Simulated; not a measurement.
# The substitutional impurity F_N in Si3N4 (P6_3/m) at charge +2, part 2 of 2

Aim: the structure, spin and electronic states of F_N in Si3N4 (P6_3/m) with charge +2. The model is a cell of 126 host atoms with 1 N taken out and 1 F put in.

Plane-wave PAW DFT, PBEsol; relaxation and single points of a defect supercell at fixed charge in a uniform background.

So far. Step 2 (Relaxing the atoms, PBEsol): Among the atoms that came to bonding distance: Si56–Si52 2.53 Å (from 3.00); Si56–N76 1.92 Å (from 3.09).

### Step 3. Levels and charges at this geometry

Level of this step: plane-wave PAW DFT, PBEsol; single point of a charged defect supercell on the structure relaxed with PBEsol; PAW set soft_1.

The relaxed structure is kept and the sampling changed to a 2×2×2 shifted mesh. This run also reports how far each state near the gap is spread.

The sampling is now a 2×2×2 shifted mesh.

qp2.point/input.yaml

```yaml
crystal:
  checkpoint: "../qp2.relax.run"
  host: checkpoint
total_charge: 2
basis:
  ecutwfc: 420
  xc_grid: 2
hamiltonian:
  xc: pbesol
  pseudopotentials: { kind: paw, paw: { folder: soft_1 }, xc_functional: pbe }
kpoints:
  mp_grid: { grid: [2, 2, 2], shift: [0.5, 0.5, 0.5] }
scf:
  occupations: { method: fermi_dirac, width: 0.01 }
  max_iter: 100
output:
  forces: true
  eigenvalues: true
  charged_corrections:
    epsilon: [4.29, 4.29, 4.37]
    static_epsilon: [8.29, 8.29, 8.25]
    defect_position: [0.576408, 0.453208, 0.583333]
  eigenstates: { localisation: true }
  populations: true
  band_densities: [{ bands: [v1, v1] }, { bands: [c1, c1] }]
  write_density: true
  write_potential: true
  volumetric_format: npy
checkpoint:
  read: "../qp2.relax.run"
  write: "../qp2.point.run"
  compress: false
  write_wavefunctions: false
  write_every: 100000
```

Run with:

```
> dft run input.yaml --threads 8 --pin off --max-ram 22609MiB --backend cpu --events-out ev --progress --plain --runs-dir out
```

Numbers of over 12 decimals in the logs are rounded to 6 here.

The log of the run:

```text
[...]
crystal.checkpoint: the structure is that of <dir>, a `relax` run, at its step 8: its result, under pbesol at a charge of 2 e; 126 atoms read, 0 with a starting moment; crystal.structure_sha256 for this input is
[...]
Crystal: 126 atoms, lattice volume = 1318.628 Å³
Basis set: ecut = 420 eV, 25805 PW (Γ), exchange–correlation on 180×180×120 points (8 copies of the dense FFT grid, shifted against one another)
Bands: 414, of which v1, the nominal top of the filled ones, is band 288 counted from 1 (287 counted from 0)
Symmetry: 1 space group operations
[...]
k-points: 4 of 8 (time reversal used)
[...]
Stability of the state it starts from, as read at its close in the unpolarized treatment: not read negative (Ritz values of 1 − χ₀K, real part plus size of imaginary part, from 1.1 to 1.5, by its mixing steps under no symmetry)
[...]
iter 1 solved again at ethr=2.86e-8 eV; its pass at ethr=3.10e-3 eV (dr2=1.64e-4 eV) is discarded
[...]
SCF iter   4: F=-61402.015179 eV  HF=-61402.015179 eV  |F-HF|=2.73e-8  |Δ(HF+E_count)|=   6.68e-8  Δρ=1.09e-6  dr2=2.62e-8  ethr=1.74e-11  ⟨swp⟩=14.8  Hψ=11443  notcnv=0
SCF 1 converged in 4 iterations: F = -61402.015179 eV  dr2 = 2.62e-8
[...]
SCF converged after 4 iterations
Free energy (F): -61402.015179 eV
[...]
Internal energy: -61402.015179 eV  (E = F + TS)
E sigma→0 (E₀):  -61402.015179 eV
Fermi energy:    9.829951 eV
[...]
--- Forces (eV/Å), atoms counted from 1 ---
  atom   1  Si    -0.00053487    -0.00169606    -0.00117443
  atom   2  Si    -0.00087386    -0.00073007    -0.00072271
  [... 53 atoms left out ...]
  atom  56  Si     0.00232118     0.00057321    -0.00259579
  [... 2 atoms left out ...]
  atom  59  Si     0.00772823     0.00029533     0.00005412
  [... 2 atoms left out ...]
  atom  62  N      0.00404260     0.00683950    -0.00056418
  [... 3 atoms left out ...]
  atom  66  N     -0.00347448     0.00323592    -0.00118078
  [... 14 atoms left out ...]
  atom  81  N      0.00317204     0.00413400    -0.00288570
  [... 1 atom left out ...]
  atom  83  F     -0.01481813    -0.00885847    -0.00115335
  [... 17 atoms left out ...]
  atom 101  Si     0.00693652    -0.00103225    -0.00217022
  [... 6 atoms left out ...]
  atom 108  N     -0.00371641     0.00520026     0.00567305
  [... 7 atoms left out ...]
  atom 116  N     -0.00162459    -0.00810749    -0.00238514
  [... 6 atoms left out ...]
  atom 123  N      0.00541683     0.00553698     0.00333144
  [... 3 atoms left out ...]
  max |Σ_I F_I| component: 4.70e-5 eV/Å
[...]
F Makov-Payne    = n/a  (the rows are of the electrons' constant alone; dft place-levels tells what screens the charge)
[...]
--- Band table (eV) ---
[...]
[... further k-points left out ...]
--- Löwdin populations: 126 sites ---
  site symbol       q [e]
     0     Si      2.6339
     1     Si      2.6359
  [... 53 atoms left out ...]
    55     Si      2.6563
  [... 2 atoms left out ...]
    58     Si      2.5434
  [... 2 atoms left out ...]
    61      N      5.8891
  [... 3 atoms left out ...]
    65      N      5.8983
  [... 14 atoms left out ...]
    80      N      5.8915
  [... 1 atom left out ...]
    82      F      7.3603
  [... 17 atoms left out ...]
   100     Si      2.5435
  [... 6 atoms left out ...]
   107      N      5.8983
  [... 7 atoms left out ...]
   115      N      5.8881
  [... 6 atoms left out ...]
   122      N      5.8915
  [... 3 atoms left out ...]
  spilling = 0.013973 (of n_electrons = 576.000000)
--- Band densities, each state counted as filled ---
  window                                       electrons  max residual (eV)  cut levels
  bands: [v1, v1]                               2.000000             2.5e-9           0
  bands: [c1, c1]                               2.000000             8.4e-5           0
```

The job ended after 2 min (8 threads of Arm Neoverse V2, shared host; peak memory 9.1 GiB; 16 min of CPU time).

The column dr2 measures how far the density is from self-consistency, as an energy; F and HF (Harris–Foulkes) agree once it is small.

Under PBEsol at a 2×2×2 shifted mesh the largest force component on this structure is 0.01 eV/Å.

States next to the filling edge at the first k-point, on the run's own zero (eigenstates.tsv). The participation number counts the atoms that a state is spread over, of 126; bands count from 0.

```
spin  band  energy (eV)  occupation  participation  largest share on  share
both   282        7.614        2.00           26.9               N19   0.09
both   283        7.670        2.00           55.3               N23   0.04
both   284        7.693        2.00           31.7               N23   0.07
both   285        7.821        2.00           38.0              N106   0.07
both   286        7.845        2.00           45.7              N105   0.07
both   287        7.936        2.00           23.6               N63   0.09
both   288       11.655        0.00           12.2             Si101   0.16
both   289       12.357        0.00           33.8              Si56   0.10
both   290       12.555        0.00           45.2              Si17   0.07
both   291       12.576        0.00           68.2              Si46   0.05
both   292       12.737        0.00           81.3              Si88   0.04
```

Under PBEsol at the first k-point of a 2×2×2 shifted mesh, the highest filled state is spread over 24 of 126 atoms, and the lowest empty one, 3.72 eV above it, is spread over 12 of 126 atoms.

Valence electrons by atom (Löwdin), nearest atoms first, with the excess over far atoms of the same element, which can also hold differences between inequivalent host sites (the log counts sites from 0):

```
 atom  distance from the centre (Å)  electrons  excess
  F83                          0.19      7.360       -
Si101                          1.91      2.543  -0.091
 Si59                          1.91      2.543  -0.091
 Si56                          2.64      2.656   0.022
 N123                          2.82      5.891  -0.005
  N81                          2.82      5.891  -0.005
 N108                          2.86      5.898   0.002
  N62                          2.86      5.889  -0.007
```

Smooth density of the highest filled band in the ab plane at fractional z = 0.583, through the centre, with atoms of Si and N and F within 0.45 Å of it.

Ten steps, logarithmic in the rise over the least value, from '0' (0.00 × 1e-2 Å⁻³) to '9' (4.51 × 1e-2 Å⁻³), each cell a mean:
```
0000000000000000000001378731110000000
0000000000000000001111233211100000000
0000000000000000000111000011000001110
0000000012110000000000000000000134310
0000000244420000000113310000000244200
0000001235410000014545310000000343100
2210000122100000134422100000001221001
7420000000000000122000000000000000024
5200001000000000000000000000000001134
0001000000000000000000000000000111011
0000000001110000000000000000000000000
0000000134210000000000000000000000221
0000001354100001000001100000001214431
0000013541000000000000000000024656520
1110013310001110000000000000135632100
2210000000135310000000000000012100012
2100000000234100000000000000000000112
0000001000110000000000000001000000001
0000000000000000000011210011000000110
0000000000000000000145420111110024420
1000000111200000000256310011100367642
0000001222100000013552001111001346752
0000000100000000023421013552100134320
0000000000000000001000159962100111000
```
Columns run along a (13.2 Å), rows up along b (13.2 Å). Atoms in or near the plane, at fractional coordinates: Si at (0.02, 0.81), Si at (0.35, 0.47), Si at (0.69, 0.14), Si at (0.18, 0.22), Si at (0.53, 0.88), Si at (0.86, 0.55), Si at (0.12, 0.65), Si at (0.39, 0.24), Si at (0.79, 0.98), N at (0.00, 0.67), N at (0.33, 0.33), N at (0.67, 0.00), N at (0.21, 0.46), N at (0.55, 0.12) and more.

Smooth density of the lowest empty band in the ab plane at fractional z = 0.583, through the centre, with atoms of Si and N and F within 0.45 Å of it.

Ten steps, logarithmic in the rise over the least value, from '0' (0.00 Å⁻³) to '9' (0.35 Å⁻³), each cell a mean:
```
0000000000000000000000000000000000000
0000000000000000000000000000000000000
0000000000000000000000000000000000000
0000000000000000000000000000000000000
0000000000000000001100000000000000000
0000000000000000000112100000000000000
0000000000000000000010011110000000000
0000000000000000000001111100000000000
0000000000000000000011100001000000000
0000000000000000000000012232100100000
0000000000000000000011112331023200000
0000000000000000001114772110244200000
0000000000000000111138982000232000000
0000000000000000122113420000000121000
0000000000000100233211111000000100000
0000000000002311333221100000000000000
0000000111113302332110000000000000000
0000001111011101100000000000000000000
0000000000000012210000000000000000000
0000000000000233210000000000000000000
0000000000001222210000000000000000000
0000000110000111000100000000000011100
0000000000000000000000000000000000000
0000000000000000000000000000000000000
```
Columns run along a (13.2 Å), rows up along b (13.2 Å). Atoms in or near the plane, at fractional coordinates: Si at (0.02, 0.81), Si at (0.35, 0.47), Si at (0.69, 0.14), Si at (0.18, 0.22), Si at (0.53, 0.88), Si at (0.86, 0.55), Si at (0.12, 0.65), Si at (0.39, 0.24), Si at (0.79, 0.98), N at (0.00, 0.67), N at (0.33, 0.33), N at (0.67, 0.00), N at (0.21, 0.46), N at (0.55, 0.12) and more.

Electrostatic potential energy in the ab plane at fractional z = 0.583, through the centre, with atoms of Si and N and F within 0.45 Å of it. With pseudopotentials it is smooth inside the atoms' cores, unlike the true potential.

Ten even steps from '0' (-38 eV) to '9' (14 eV), each cell a mean:
```
9999999999999999999887621252462589999
9999999999999999986423577863236899999
8667899999999999852542689987789999999
3224899997678999732336899999999976686
5526899720169999865544799999988400352
2368998401599999996101799999987213652
4478755668999999995126999999998789876
0154332589999999998889999999999999861
2542633799999999999999999999999887741
8742358999999999999999999999997422467
9887889999998767899999988899873462489
9999999866874323789996337899852334799
9999986101534624899950027999876543599
9999983025622358999842489999998200599
9999998788865579999999999999997225899
9999999999720168889999999999999888999
9999998777401343468999999999999999999
9999874224665343268999999999999999999
9998624525772242589999999866789999999
9998412357775447899976785322589998668
9998756621278888887300442643799951038
9999987200589999985114642347899720379
9999998547999999998789875458865567999
9999999889999999999999850026332379999
```
Columns run along a (13.2 Å; values clipped at the 3rd and 97th percentile), rows up along b (13.2 Å). Atoms in or near the plane, at fractional coordinates: Si at (0.02, 0.81), Si at (0.35, 0.47), Si at (0.69, 0.14), Si at (0.18, 0.22), Si at (0.53, 0.88), Si at (0.86, 0.55), Si at (0.12, 0.65), Si at (0.39, 0.24), Si at (0.79, 0.98), N at (0.00, 0.67), N at (0.33, 0.33), N at (0.67, 0.00), N at (0.21, 0.46), N at (0.55, 0.12) and more.

From the caveats of place-levels on the PBEsol run of this state at a 2×2×2 shifted mesh, each cut to its opening words:

- charge +2: it parts from the run at its places by a charge that spreads by about 2.4 Å along one vector (1.5 Å or more is wide), by its potential at epsilon [4.29, 4.29, [...]
- charge +2: the far atoms show a dipole or second moment of the defect's charge, for which the correction takes or leaves out 0.084 eV: further moments aren't read, and [...]

### Step 4. Results

```
charge                                                                 : +2
total moment                                                           : none, the run has no spin polarisation
energy gained in the first finished relaxation of this state as set up : 7.88 eV, from the randomly displaced start
largest displacement from the ideal sites                              : 0.90 Å
neighbours of F83                                                      : Si 1.81, Si 1.81, N 2.68, N 2.68, N 2.74, N 2.74 Å
move of F83 off its site                                               : 0.19 Å
highest filled state at the first k-point                              : spread over 24 of 126 atoms
lowest empty state at the first k-point                                : 3.72 eV above it, spread over 12 of 126 atoms
```

At charge +2 the cell relaxes by 7.88 eV from its start (a figure that depends in part on that start) in its first finished relaxation; after the last one (PBEsol) atoms stand up to 0.90 Å from the ideal sites; at the first k-point the highest filled state is spread over 24 of 126 atoms and the lowest empty one lies 3.72 eV above it. place-levels (PBEsol) holds charge +2 at 0 μB, and puts (+2/+1) at 2.23 eV (no change of the lowest state) above the valence top, with a gap of 4.19 eV. The energy fell by 7.875 eV from the randomly displaced start; against the sites as typed, Si56 ends farthest off, by 0.90 Å, once the mean shift is taken out. Against a neutral run at the same places, place-levels reads the difference in charge as wide (2.42 Å where it is widest against the cell, wide from 1.51 Å); the carrier so read can be that of either run. Limits: the images are only 8.7 Å apart; PBEsol makes the gap too small and tends to spread out bound carriers.

[Logs are printed without paths, hosts, clocks, repeated set-up lines and the standing remarks that a program may print on its own settings, such as how far it seeks lower states.]

[Hosts, paths, dates, database ids (printed as entryN), source tags and the programs' standing remarks are cut or masked in the printed files.]

[A defect's name tells the site on which it was built; relaxed atoms can leave that site.]

[For some hosts the program warned that the k-mesh of the response run may be too coarse for force constants and the static dielectric constant; such warnings are not shown here.]
